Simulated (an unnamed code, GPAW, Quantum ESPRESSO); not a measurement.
# Monolayer T-TiS2: surface electronic structure, part 2 of 3

Wanted: the bands by layer, the work function or ionisation potential, and valence spectra of monolayer T-TiS2.

unnamed code, Quantum ESPRESSO 7.5 and GPAW 26.7.0; DFT, PBEsol, plane-wave PAW, default files, scalar-relativistic (the session's first sound run).

So far, gap on the k-mesh (eV): step 3 (relaxing the atoms) 0.0578.

### Step 4. Layer-resolved bands, DOS and potential (continued)

This run's widths, added to any smearing of the DOS itself: Gaussian 0.45 eV, Lorentzian 0.1 eV plus 0.08 an eV of depth. Intensity against binding energy, zero at the valence-band maximum; values in % of the maximum within 13 eV:

| binding energy (eV) | 21.2 eV | 40.8 eV | 1486.7 eV | 2150 eV | 5950 eV |
| --- | --- | --- | --- | --- | --- |
| -1 | 1.08 | 0.937 | 0.954 | 0.762 | 0.472 |
| 0 | 6.28 | 6.60 | 3.62 | 2.69 | 1.33 |
| 1 | 36.9 | 22.8 | 28.4 | 20.8 | 8.98 |
| 2 | 52.5 | 38.8 | 39.1 | 29.1 | 13.9 |
| 3 | 91.2 | 90.6 | 52.3 | 38.1 | 17.4 |
| 4 | 58.5 | 47.3 | 44.0 | 33.5 | 17.6 |
| 5 | 22.5 | 19.0 | 17.3 | 13.5 | 7.76 |
| 6 | 3.55 | 3.21 | 3.55 | 2.93 | 2.03 |
| 7 | 1.32 | 1.41 | 2.34 | 2.11 | 1.77 |
| 8 | 0.733 | 1.07 | 2.67 | 2.54 | 2.36 |
| 9 | 0.474 | 1.18 | 4.06 | 3.98 | 3.86 |
| 10 | 0.333 | 1.96 | 8.18 | 8.13 | 8.05 |
| 11 | - | 5.87 | 26.6 | 26.6 | 26.5 |
| 12 | - | 21.2 | 98.9 | 98.9 | 98.9 |
| 13 | - | 8.72 | 46.6 | 46.7 | 47.0 |
| 14 | - | 2.71 | 14.7 | 14.7 | 14.9 |
| 15 | - | 1.10 | 5.45 | 5.44 | 5.46 |

Maxima picked by a test of local sharpness, so broad peaks and shoulders can be missing; peaks within 0.45 eV of a curve's cut are left out. Valence peaks, by row:

| photon energy (eV) | binding energy (eV) | height (% of the maximum within 13 eV) | main shell | its share (%) |
| --- | --- | --- | --- | --- |
| 21.2 | 4.123 | 59.84 | S 3p | 63.22 |
| 21.2 | 2.823 | 100 | Ti 3d | 51.38 |
| 21.2 | 1.773 | 54.41 | S 3p | 70.95 |
| 40.8 | 12.07 | 21.33 | S 3s | 56.7 |
| 40.8 | 4.123 | 48.08 | Ti 3d | 75.67 |
| 40.8 | 2.823 | 100 | Ti 3d | 85.52 |
| 1487 | 12.07 | 100 | S 3s | 97.46 |
| 1487 | 4.123 | 45.07 | S 3p | 76.88 |
| 1487 | 2.823 | 57.07 | S 3p | 77.88 |
| 1487 | 1.773 | 41.49 | S 3p | 85.22 |
| 2150 | 12.07 | 100 | S 3s | 97.87 |
| 2150 | 4.123 | 34.28 | S 3p | 73.45 |
| 2150 | 2.823 | 41.64 | S 3p | 77.56 |
| 2150 | 1.773 | 30.82 | S 3p | 83.38 |
| 5950 | 12.07 | 100 | S 3s | 98.16 |
| 5950 | 4.123 | 17.99 | S 3p | 55.65 |
| 5950 | 2.773 | 19 | S 3p | 67.3 |
| 5950 | 1.823 | 14.36 | S 3p | 70.62 |

From the valence-band maximum. Planar mean, electrostatic potential against z:

| z (Å) | planar mean, electrostatic potential (eV) |
| --- | --- |
| 0.0 | 5.79 |
| 0.5 | 5.79 |
| 1.0 | 5.79 |
| 1.5 | 5.79 |
| 2.0 | 5.79 |
| 2.5 | 5.79 |
| 3.0 | 5.79 |
| 3.5 | 5.79 |
| 4.0 | 5.79 |
| 4.5 | 5.79 |
| 5.0 | 5.78 |
| 5.5 | 5.72 |
| 6.0 | 5.44 |
| 6.5 | 4.06 |
| 7.0 | -1.90 |
| 7.5 | -6.27 |
| 8.0 | -6.64 |
| 8.5 | -7.60 |
| 9.0 | -9.16 |
| 9.5 | -6.77 |
| 10.0 | -6.83 |
| 10.5 | -5.56 |
| 11.0 | 0.538 |
| 11.5 | 4.73 |
| 12.0 | 5.58 |
| 12.5 | 5.75 |
| 13.0 | 5.78 |
| 13.5 | 5.79 |
| 14.0 | 5.79 |
| 14.5 | 5.79 |
| 15.0 | 5.79 |
| 15.5 | 5.79 |
| 16.0 | 5.79 |
| 16.5 | 5.79 |
| 17.0 | 5.79 |
| 17.5 | 5.79 |

Shapes are the site's partial DOS without matrix elements, which overweights lines from ligand s bands. Table of intensity by emission energy less the core level's binding energy, zero at the valence-band maximum; read off at these points; values in % of the unpolarised maximum:

| emission energy less the core level's binding energy (eV) | S K-beta | S K-beta, E along x | S K-beta, E along y | S K-beta, E along z | S L2,3 | Ti L-alpha |
| --- | --- | --- | --- | --- | --- | --- |
| -15.00 | 0.530 | 0.508 | 0.508 | 0.572 | 5.66 | 0.720 |
| -14.50 | 0.634 | 0.596 | 0.596 | 0.709 | 8.98 | 0.997 |
| -14.00 | 0.796 | 0.731 | 0.731 | 0.926 | 15.8 | 1.51 |
| -13.50 | 1.04 | 0.935 | 0.935 | 1.24 | 28.9 | 2.57 |
| -13.00 | 1.33 | 1.20 | 1.20 | 1.58 | 51.4 | 4.90 |
| -12.50 | 1.58 | 1.44 | 1.44 | 1.86 | 84.5 | 8.93 |
| -12.00 | 1.64 | 1.50 | 1.50 | 1.91 | 99.0 | 11.3 |
| -11.50 | 1.48 | 1.39 | 1.39 | 1.68 | 67.3 | 8.40 |
| -11.00 | 1.33 | 1.29 | 1.29 | 1.42 | 31.8 | 4.49 |
| -10.50 | 1.32 | 1.31 | 1.31 | 1.33 | 15.3 | 2.48 |
| -10.00 | 1.41 | 1.43 | 1.43 | 1.37 | 8.75 | 1.65 |
| -9.50 | 1.59 | 1.63 | 1.63 | 1.51 | 5.66 | 1.31 |
| -9.00 | 1.86 | 1.92 | 1.92 | 1.73 | 3.98 | 1.18 |
| -8.50 | 2.24 | 2.34 | 2.34 | 2.05 | 2.97 | 1.19 |
| -8.00 | 2.78 | 2.93 | 2.93 | 2.49 | 2.31 | 1.30 |
| -7.50 | 3.59 | 3.82 | 3.82 | 3.14 | 1.86 | 1.55 |
| -7.00 | 4.89 | 5.27 | 5.27 | 4.14 | 1.55 | 2.00 |
| -6.50 | 7.23 | 7.95 | 7.95 | 5.81 | 1.36 | 2.91 |
| -6.00 | 12.1 | 13.7 | 13.7 | 9.00 | 1.31 | 5.21 |
| -5.50 | 22.6 | 26.0 | 26.0 | 16.0 | 1.63 | 11.5 |
| -5.00 | 41.4 | 46.5 | 46.5 | 31.2 | 2.77 | 23.9 |
| -4.50 | 65.6 | 70.5 | 70.5 | 55.8 | 4.81 | 40.9 |
| -4.00 | 80.2 | 82.7 | 82.7 | 75.4 | 5.81 | 51.9 |
| -3.50 | 85.2 | 84.8 | 84.8 | 86.0 | 4.40 | 65.5 |
| -3.00 | 97.3 | 96.9 | 96.9 | 98.0 | 4.56 | 96.6 |
| -2.80 | 99.9 | 99.8 | 99.8 | 99.9 | 4.96 | 99.7 |
| -2.70 | 99.9 | 99.8 | 99.8 | 100 | 5.09 | 97.1 |
| -2.50 | 98.0 | 97.2 | 97.2 | 99.6 | 5.13 | 85.1 |
| -2.00 | 91.0 | 86.4 | 86.4 | 100 | 4.27 | 50.1 |
| -1.80 | 88.7 | 82.7 | 82.7 | 101 | 3.81 | 42.4 |
| -1.50 | 83.0 | 75.0 | 75.0 | 99.0 | 3.00 | 34.9 |
| -1.00 | 63.2 | 53.4 | 53.4 | 82.9 | 1.54 | 23.2 |
| -0.50 | 36.0 | 30.7 | 30.7 | 46.6 | 0.741 | 13.8 |
| 0.00 | 17.0 | 15.6 | 15.6 | 19.9 | 0.482 | 8.21 |
| 0.50 | 8.80 | 8.22 | 8.22 | 9.96 | 0.347 | 3.68 |
| 1.00 | 5.41 | 5.06 | 5.06 | 6.13 | 0.279 | 1.71 |

Window up to 5.8 eV. Shell moments, by row:

| element | shell | occupied states an atom | centre of occupied part (eV) | rms width of occupied part (eV) | centre up to the window's top (eV) | rms width up to the window's top (eV) |
| --- | --- | --- | --- | --- | --- | --- |
| S | 3s | 1.783 | -11.59 | 2.323 | -10.82 | 4.007 |
| S | 3p | 4.446 | -2.899 | 1.446 | -1.727 | 2.623 |
| Ti | 4s | 0.5895 | -9.154 | 4.403 | -7.641 | 5.772 |
| Ti | 4p* | 0.2269 | -3.989 | 3.158 | 2.039 | 4.259 |
| Ti | 3d | 2.754 | -3.787 | 2.77 | 0.3195 | 3.117 |

Shapes are the site's partial DOS without matrix elements, which overweights lines from ligand s bands. Emission peaks, by row:

| line | energy (eV) | height (%) |
| --- | --- | --- |
| S K-beta | -2.723 | 100 |
| S K-beta, E along x | -2.773 | 99.97 |
| S K-beta, E along y | -2.773 | 99.97 |
| S K-beta, E along z | -2.723 | 100.1 |
| S K-beta, E along z | -1.823 | 100.7 |
| S L2,3 | -12.07 | 100 |
| S L2,3 | -4.073 | 5.856 |
| S L2,3 | -2.573 | 5.152 |
| Ti L-alpha | -12.02 | 11.29 |
| Ti L-alpha | -2.823 | 100 |

The broadened DOS, unweighted empty DOS by E, zero at the valence-band maximum; read off at these points:

| E (eV) | broadened DOS, unweighted empty DOS (states/eV/cell) |
| --- | --- |
| -0.95 | 0 |
| -0.65 | 4.4e-4 |
| -0.35 | 0.0286 |
| -0.05 | 0.377 |
| 0.25 | 1.43 |
| 0.55 | 2.35 |
| 0.85 | 2.28 |
| 1.15 | 2.61 |
| 1.45 | 4.79 |
| 1.55 | 5.18 |
| 1.75 | 4.46 |
| 2.05 | 1.43 |
| 2.25 | 0.340 |
| 2.55 | 0.417 |
| 2.85 | 1.93 |
| 3.15 | 3.01 |
| 3.45 | 3.26 |
| 3.75 | 2.91 |
| 4.05 | 1.49 |
| 4.35 | 0.284 |
| 4.65 | 0.0166 |
| 4.95 | 0.0324 |
| 5.25 | 0.203 |

Recipe: projected DOS times atomic cross section and asymmetry factor (linear light, 54.7° from the polarisation), occupied states only, Fermi edge at 300 K, a Lorentzian width of 0.1 eV growing by 0.08 eV per eV of binding energy, and a resolution of 0.45 eV. Each atom is damped by exp[−depth/(λ cos θ)], θ = 0° from the normal, λ from the universal curve. Curves are cut 10 eV under the photon energy, above any shell that the free atom's threshold puts out of reach, or at the lower edge of the window: 10.9 eV at 21.2 eV, 15.4 eV at 40.8 eV, 15.4 eV at 1486.7 eV, 15.4 eV at 2150 eV and 15.4 eV at 5950 eV. A star in tables and legends marks shells that hold the states left over by the projection (1.0 % of the filled ones), a stand-in for orbitals that the files don't project on. Matrix elements of the solid and inelastic losses aren't modelled, nor non-dipole terms, which matter above 3 keV.

Share of each shell in the spectrum's area (%), by photon energy:

| shell | 21.2 eV | 40.8 eV | 1486.7 eV | 2150 eV | 5950 eV |
| --- | --- | --- | --- | --- | --- |
| S 3s | 0.0 | 10.4 | 56.6 | 64.3 | 80.3 |
| S 3p | 60.0 | 17.0 | 36.9 | 30.4 | 15.0 |
| Ti 4s | 0.1 | 0.5 | 2.2 | 2.6 | 4.0 |
| Ti 3d | 39.8 | 72.0 | 4.1 | 2.5 | 0.5 |

Regions along c: top from 10.0 to 14.3 Å, middle from 8.3 to 9.5 Å.

States with weight above 0.08 nearest the zero at K of the zone, within the window kept, -5.3 to 3.3 eV (levels that the program groups as degenerate share a row):

| E (eV) | weight, total | weight, top | weight, middle |
| --- | --- | --- | --- |
| -4.27 | 2.00 | 0.54 | 0.46 |
| -4.12 | 1.00 | 0.33 | 0.12 |
| -2.65 | 1.00 | 0.39 | 0.06 |
| -2.39 | 2.00 | 0.53 | 0.65 |
| 1.03 | 1.00 | 0.04 | 0.71 |
| 1.62 | 2.00 | 0.16 | 1.47 |
| 3.28 | 2.00 | 0.27 | 1.19 |

States with weight above 0.08 nearest the zero at Γ of the zone, within the window kept, -5.3 to 3.3 eV (levels that the program groups as degenerate share a row):

| E (eV) | weight, total | weight, top | weight, middle |
| --- | --- | --- | --- |
| -4.65 | 1.00 | 0.25 | 0.38 |
| -2.91 | 2.00 | 0.34 | 0.88 |
| -1.36 | 1.00 | 0.30 | 0.16 |
| 0.00 | 2.00 | 0.75 | 0.11 |
| 0.39 | 2.00 | 0.09 | 1.45 |
| 1.13 | 1.00 | 0.16 | 0.45 |

States with weight above 0.08 nearest the zero at M of the zone, within the window kept, -5.3 to 3.3 eV (levels that the program groups as degenerate share a row):

| E (eV) | weight, total | weight, top | weight, middle |
| --- | --- | --- | --- |
| -5.32 | 1.00 | 0.28 | 0.21 |
| -4.11 | 1.00 | 0.34 | 0.14 |
| -2.86 | 1.00 | 0.25 | 0.36 |
| -2.80 | 1.00 | 0.23 | 0.29 |
| -1.91 | 1.00 | 0.32 | 0.21 |
| -1.47 | 1.00 | 0.33 | 0.12 |
| 0.07 | 1.00 | 0.15 | 0.50 |
| 1.45 | 1.00 | 0.01 | 0.91 |
| 1.82 | 1.00 | 0.03 | 0.81 |

The largest force component on a free atom is 0.062 eV/Å. The relaxation held a dispersion term that this run leaves out, so the two needn't agree; the term doesn't enter the levels.

### Step 5. Quantum ESPRESSO: self-consistent run

This step: DFT, PBEsol, plane waves, ultrasoft GBRV pseudopotentials, scalar-relativistic (Quantum ESPRESSO 7.5).

The main run's cell is run in Quantum ESPRESSO, with other potentials, to see which digits hang on the program.

scf.in reads:

```
&control
  calculation = 'scf'
  prefix = 'pes'
  outdir = './tmp'
  pseudo_dir = './pp'
  tprnfor = .true.
/
&system
  ibrav = 0
  nat = 3
  ntyp = 2
  ecutwfc = 40.0
  ecutrho = 200.0
  occupations = 'smearing'
  nbnd = 20
  smearing = 'fd'
  degauss = 0.00147
/
&electrons
  conv_thr = 1.8e-08
  mixing_beta = 0.3
  electron_maxstep = 120
  mixing_mode = 'local-TF'
/
ATOMIC_SPECIES
S 32.0600 s_pbesol_v1.4.uspp.F.UPF
Ti 47.8670 ti_pbesol_v1.4.uspp.F.UPF
CELL_PARAMETERS angstrom
 3.412000000 0.000000000 0.000000000
 -1.706000000 2.954878678 0.000000000
 0.000000000 0.000000000 17.847500000
ATOMIC_POSITIONS crystal
S 0.333333333 0.666666667 0.577936155
Ti 0.000000000 -0.000000000 0.500000000
S 0.666666667 0.333333333 0.422063845
K_POINTS automatic
12 12 1 0 0 0
```

Command:

```bash
$ OMP_NUM_THREADS=1 mpirun -n 4 pw.x -nk 4 -in scf.in > scf.out
```

This step gave:

```yaml
free_energy: -2278.3988 eV
gap_on_the_k_mesh: 0.07084 eV
```

### Step 6. Quantum ESPRESSO: planar potential

pp.x writes the bare plus Hartree potential and average.x takes its planar mean, whose flat part in the vacuum is the vacuum level.

pp.in reads:

```
&inputpp
  prefix = 'pes'
  outdir = './tmp'
  filplot = 'v.dat'
  plot_num = 11
/
```

average.in reads:

```
1
v.dat
1.0
400
3
3.779
```

Command:

```bash
$ OMP_NUM_THREADS=1 pp.x -in pp.in > pp.out
$ OMP_NUM_THREADS=1 average.x < average.in > average.out
```

Numbers from this step:

- ionisation potential, upper face: 5.798 eV
- upper vacuum level less the lowest empty level (Kohn–Sham affinity): 5.727 eV
- ionisation potential, lower face: 5.798 eV

From the valence-band maximum. Table of planar mean, electrostatic potential by z:

| z (Å) | planar mean, electrostatic potential (eV) |
| --- | --- |
| 0 | 5.80 |
| 1 | 5.80 |
| 2 | 5.80 |
| 3 | 5.80 |
| 4 | 5.80 |
| 5 | 5.78 |
| 6 | 5.46 |
| 7 | -2.21 |
| 8 | -7.37 |
| 9 | -14.2 |
| 10 | -9.41 |
| 11 | 0.726 |
| 12 | 5.59 |
| 13 | 5.79 |
| 14 | 5.80 |
| 15 | 5.80 |
| 16 | 5.80 |
| 17 | 5.80 |

### Step 7. Projected DOS and spectra

projwfc.x splits the states by atom and shell, which the spectra need, since each shell has its own cross section.

projwfc.in reads:

```
&projwfc
  prefix = 'pes'
  outdir = './tmp'
  filpdos = 'pes'
  ngauss = 0
  degauss = 0.00882
  DeltaE = 0.05
  Emin = -31.45
  Emax = 10.55
/
```

Command:

```bash
$ OMP_NUM_THREADS=1 mpirun -n 4 projwfc.x -in projwfc.in > projwfc.out
```

This step gave:

```
gap from the DOS mesh                          : 0.071 eV
share of occupied states in no projected shell : 0.0117 of the occupied states in the window
```

### Step 8. Quantum ESPRESSO: bands

The bands are solved at chosen points on the fixed potential, and their plane-wave coefficients give each state's share by layer.

bands.in reads:

```
&control
  calculation = 'bands'
  prefix = 'pes'
  outdir = './tmp'
  pseudo_dir = './pp'
  verbosity = 'high'
/
&system
  ibrav = 0
  nat = 3
  ntyp = 2
  ecutwfc = 40.0
  ecutrho = 200.0
  occupations = 'smearing'
  nbnd = 20
  smearing = 'fd'
  degauss = 0.00147
/
&electrons
  conv_thr = 1.8e-08
  mixing_beta = 0.3
  electron_maxstep = 120
  mixing_mode = 'local-TF'
  diago_full_acc = .true.
/
ATOMIC_SPECIES
S 32.0600 s_pbesol_v1.4.uspp.F.UPF
Ti 47.8670 ti_pbesol_v1.4.uspp.F.UPF
CELL_PARAMETERS angstrom
 3.412000000 0.000000000 0.000000000
 -1.706000000 2.954878678 0.000000000
 0.000000000 0.000000000 17.847500000
ATOMIC_POSITIONS crystal
S 0.333333333 0.666666667 0.577936155
Ti 0.000000000 -0.000000000 0.500000000
S 0.666666667 0.333333333 0.422063845
K_POINTS crystal
48
 0.33333333 0.33333333 0.00000000 1
 0.31666667 0.31666667 0.00000000 1
 0.30000000 0.30000000 0.00000000 1
 0.28333333 0.28333333 0.00000000 1
 0.26666667 0.26666667 0.00000000 1
 0.25000000 0.25000000 0.00000000 1
 ! [... 40 more points ...]
 0.36666667 0.26666667 0.00000000 1
 0.35000000 0.30000000 0.00000000 1
```

Command:

```bash
$ OMP_NUM_THREADS=1 mpirun -n 4 pw.x -nk 4 -in bands.in > bands.out
```

A(k,E), total over k along the path and E. Zero: valence-band maximum.

Ten even steps from '0' (0.01 eV⁻¹) to '9' (4.14 eV⁻¹), each cell a mean:
```
742101477530003433441000024347
002333210000000022100000000000
000000100000000000011111000000
777665444310001246666555667777
444443444544444542111112111234
011123334577577432100000023210
000000000003941012333344310000
000000000036264100000000000000
000001334771015775300000000000
000133114423333313576433200000
013310333100000020001444664210
985235441000000023111111124689
235884233457775435535777777432
014213312320002320242000001410
541125774100000037644333332245
777762102333233321242111111367
000000000001110000002310123310
000000000000000000000023320000
000000000000000000000000000000
000000000000000000000000000000
000000000000000000000000000000
000000000000000000000000000000
```
Columns: k along the path (Å⁻¹) from 0 to 2.90; rows upwards: E (eV) from -7.67 to 3.39.

Peaks of A(k,E) at the labelled points: for each region the eleven nearest the zero at most, each over 6 % of that point's highest, and the highest may be left out; weight and spread sum the levels within three half widths or 0.3 eV, so near peaks share levels. Peaks of the spectral function, the first 40 of 60 rows:

| point | weight on | E (eV) | A (1/eV) | weight near the peak | rms spread of levels (eV) |
| --- | --- | --- | --- | --- | --- |
| K | total | -4.27 | 8.788 | 3 | 0.074 |
| K | total | -4.13 | 5.815 | 3 | 0.074 |
| K | total | -2.65 | 4.712 | 3 | 0.121 |
| K | total | -2.39 | 8.332 | 3 | 0.121 |
| K | total | 1.03 | 4.124 | 1 | 0 |
| K | total | 1.63 | 8 | 2 | 0 |
| K | total | 3.29 | 7.982 | 2 | 0 |
| K | top | -4.27 | 2.74 | 0.975 | 0.075 |
| K | top | -4.13 | 1.991 | 0.975 | 0.075 |
| K | top | -2.65 | 1.882 | 1 | 0.126 |
| K | top | -2.39 | 2.463 | 1 | 0.126 |
| K | top | 1.03 | 0.312 | 0.073 | 0 |
| K | top | 1.63 | 0.968 | 0.242 | 0 |
| K | top | 3.29 | 1.566 | 0.393 | 0 |
| K | middle | -4.27 | 1.698 | 0.509 | 0.063 |
| K | middle | -2.39 | 2.292 | 0.611 | 0.063 |
| K | middle | 1.03 | 2.547 | 0.618 | 0 |
| K | middle | 1.63 | 5.073 | 1.27 | 0 |
| K | middle | 3.29 | 3.615 | 0.905 | 0 |
| Γ | total | -4.65 | 3.988 | 1 | 0 |
| Γ | total | -2.91 | 7.902 | 2 | 0 |
| Γ | total | -1.37 | 4.002 | 1 | 0 |
| Γ | total | 0.01 | 8.257 | 2 | 0 |
| Γ | total | 0.39 | 8.335 | 2 | 0 |
| Γ | total | 1.13 | 4.127 | 1 | 0 |
| Γ | top | -4.65 | 1.058 | 0.266 | 0 |
| Γ | top | -2.91 | 1.71 | 0.432 | 0 |
| Γ | top | -1.37 | 1.263 | 0.317 | 0 |
| Γ | top | 0.01 | 3.217 | 0.807 | 0 |
| Γ | top | 0.39 | 0.755 | 0.153 | 0 |
| Γ | top | 1.13 | 0.958 | 0.234 | 0 |
| Γ | middle | -4.65 | 1.446 | 0.363 | 0 |
| Γ | middle | -2.91 | 2.986 | 0.757 | 0 |
| Γ | middle | -1.37 | 0.652 | 0.16 | 0 |
| Γ | middle | 0.01 | 0.621 | 0.102 | 0 |
| Γ | middle | 0.39 | 5.046 | 1.262 | 0 |
| Γ | middle | 1.13 | 1.204 | 0.287 | 0 |
| M | total | -5.33 | 3.95 | 1 | 0 |
| M | total | -4.11 | 4.004 | 1 | 0 |
| M | total | -2.83 | 7.16 | 2 | 0.028 |

Levels are drawn here with a half width of 0.08 eV, so heights of A(k,E) don't compare between steps with other widths.

(Part 2 of 3 ends here.)

[Logs are printed without paths, hosts, clocks, repeated set-up lines and the standing remarks that a program may print on its own settings, such as how far it seeks lower states.]

[Hosts, paths, dates, database ids (printed as entryN), source tags and the programs' standing remarks are cut or masked in the printed files.]

[Maps of the electrostatic potential energy from the unnamed code leave out the sawtooth potential of an applied field or a dipole correction, so their vacuum need not be flat; work functions include it.]
